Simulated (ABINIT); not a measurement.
Two runs on P2Ru (Pnnm).

Symmetry: Pnnm, No. 58, orthorhombic system. Conventional cell: a = 5.117 Å, b = 5.891 Å, c = 2.871 Å, α = 90.00°, β = 90.00°, γ = 90.00°. P has 1 P at 2.23 Å and 3 Ru at 2.35 to 2.37 Å nearest. Nearest to Ru lie 6 P at 2.35 to 2.37 Å. Farther neighbours are not listed.

```
P Ru
1.0
     5.11690    0.00000    0.00000
     0.00000    5.89150    0.00000
     0.00000    0.00000    2.87090
P Ru
4 2
Direct
  0.16170 0.37270 0.00000
  0.83830 0.62730 0.00000
  0.66170 0.12730 0.50000
  0.33830 0.87270 0.50000
  0.00000 0.00000 0.00000
  0.50000 0.50000 0.50000
```

The cell and positions come from the Crystallography Open Database and are kept as given unless a step says otherwise.

The first (ABINIT, G0W0 on LDA, norm-conserving files, 2×2×4 mesh, 91 bands, screening to 108.8 eV, Godby-Needs plasmon pole) moved the gap on the mesh from 0.46 eV to 0.86 eV.

**Question.** What gap does the second give (ABINIT, QSGW on LDA, norm-conserving files, 2×2×4 mesh, 91 bands, screening to 108.8 eV, Godby-Needs plasmon pole, carried to self-consistency)?

1.15 eV, that is +0.29 eV from the first. Updating levels and orbitals weakens the screening, and without vertex terms the gap overshoots.

The 2×2×4 mesh is coarse for this cell, which bears on the long-range parts of exchange and screening.

In the updated screening the q = 0 part is built from Kohn-Sham bands under a rigid shift, the other q from the quasiparticle levels.

Measured cost of this study's runs, whether or not they are used above (ABINIT, LDA, P2Ru, 6 atoms, cutoff 40 Ha), all on 8 MPI ranks of AMD EPYC 9R45 (Zen 5), shared host:

| run | k-mesh | bands | screening cutoff | frequencies | runs | wall time |
| --- | --- | --- | --- | --- | --- | --- |
| SCF | 4×4×8 | – | – | – | 1 | 31 s |
| states at fixed density | 2×2×4 | 99 | – | – | 1 | 23 s |
| screening | 2×2×4 | 91 | 4 Ha | plasmon pole | 1 | 25 s |
| G0W0 self-energy | 2×2×4 | 91 | 4 Ha | plasmon pole | 1 | 5.2 s |
| QSGW self-energy, one cycle | 2×2×4 | 91 | 4 Ha | plasmon pole | 5 | 50 to 53 s each |
| screening, one cycle | 2×2×4 | 91 | 4 Ha | plasmon pole | 8 | 11 to 16 s each |

Each time is that of one step. Some steps read the files of earlier runs, which need not all be listed here.

[Paths, hosts, dates, memory and timing lines, banners, echoed tables and standing remarks are left out of the program output.]

[Logs are printed without paths, hosts, clocks, repeated set-up lines and the standing remarks that a program may print on its own settings, such as how far it seeks lower states.]

[Runs of the session that timed out or met a known fault of the program may be left out.]

[Hosts, paths, dates, database ids (printed as entryN), source tags and the programs' standing remarks are cut or masked in the printed files.]

[G0W0 gaps are taken among the corrected bands and points alone; a level outside them can change the order at an edge.]

[Where the unnamed code stands beside ABINIT at settings called matched, ABINIT's density can come from a denser mesh and the files from another edition; pairs whose starting gaps differed by over 0.03 eV were left out, so agreement reads better than it is.]
